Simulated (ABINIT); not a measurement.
A series of runs on WS2 (Tungstenite).

```xyz
3
Lattice="1.5790 0.9116 6.1633 -1.5790 0.9116 6.1633 0.0000 -1.8233 6.1633" Properties=species:S:1:pos:R:3 pbc="T T T"
W     0.0000    0.0000    0.0000
S     0.0000    0.0000    4.6170
S     0.0000    0.0000    7.7473
```

The cell and positions come from the Crystallography Open Database and are kept as given unless a step says otherwise. Spin-orbit coupling is left out unless a run names it.

G0W0 on PBEsol (4×4×4 mesh, Godby-Needs plasmon pole), bands and screening cutoff raised together. Program: ABINIT 10.8.3.

```tsv
run	1000 / bands	G0W0 gap (eV)
445 bands, screening to 292.8 eV	2.247	1.894
304 bands, screening to 225.3 eV	3.289	1.886
137 bands, screening to 127.6 eV	7.299	1.853
91 bands, screening to 93.9 eV	10.99	1.844
```

**Question.** Fit the values against 1000 / bands by a straight line and predict the withheld run, 202 bands, screening to 169 eV (1000 / bands = 4.95). How good is the prediction?

Least squares: the means are x = 5.956 and y = 1.869 eV; Σ(x − x̄)(y − ȳ) = -0.2854 and Σ(x − x̄)² = 48, so the slope is -0.005945.

G0W0: 1.905 −0.00595 x eV, with an r.m.s. residual of 0.005 eV. It predicts 1.875 eV; the run gave 1.876 eV, a miss of +0.001 eV, 2 % of the range of the series. The prediction is good.

The intercept estimates the gap at the basis limit on this mesh.

Limits: not at the basis limit; no spin-orbit coupling.

Measured cost of this study's runs, whether or not they are used above (ABINIT, PBEsol, WS2, 3 atoms, cutoff 31 Ha), all on 4 MPI ranks of Arm Neoverse V2, shared host:

| run | k-mesh | bands | screening cutoff | frequencies | wall time |
| --- | --- | --- | --- | --- | --- |
| SCF | 8×8×8 | – | – | – | 65 s |
| states at fixed density | 4×4×4 | 649 | – | – | 96 s |
| screening | 4×4×4 | 91 | 3.5 Ha | plasmon pole | 2.3 min |
| G0W0 self-energy | 4×4×4 | 91 | 3.5 Ha | plasmon pole | 22 s |
| screening | 4×4×4 | 137 | 4.7 Ha | plasmon pole | 3.8 min |
| G0W0 self-energy | 4×4×4 | 137 | 4.7 Ha | plasmon pole | 40 s |
| screening | 4×4×4 | 202 | 6.2 Ha | plasmon pole | 6.9 min |
| G0W0 self-energy | 4×4×4 | 202 | 6.2 Ha | plasmon pole | 1.7 min |
| screening | 4×4×4 | 304 | 8.3 Ha | plasmon pole | 11 min |
| G0W0 self-energy | 4×4×4 | 304 | 8.3 Ha | plasmon pole | 4.1 min |
| screening | 4×4×4 | 445 | 10.8 Ha | plasmon pole | 27 min |
| G0W0 self-energy | 4×4×4 | 445 | 10.8 Ha | plasmon pole | 13 min |

Each time is that of one step. Some steps read the files of earlier runs, which need not all be listed here.

[Paths, hosts, dates, memory and timing lines, banners, echoed tables and standing remarks are left out of the program output.]

[Logs are printed without paths, hosts, clocks, repeated set-up lines and the standing remarks that a program may print on its own settings, such as how far it seeks lower states.]

[Runs of the session that timed out or met a known fault of the program may be left out.]

[Hosts, paths, dates, database ids (printed as entryN), source tags and the programs' standing remarks are cut or masked in the printed files.]

[G0W0 gaps are taken among the corrected bands and points alone; a level outside them can change the order at an edge.]

[Where the unnamed code stands beside ABINIT at settings called matched, ABINIT's density can come from a denser mesh and the files from another edition; pairs whose starting gaps differed by over 0.03 eV were left out, so agreement reads better than it is.]
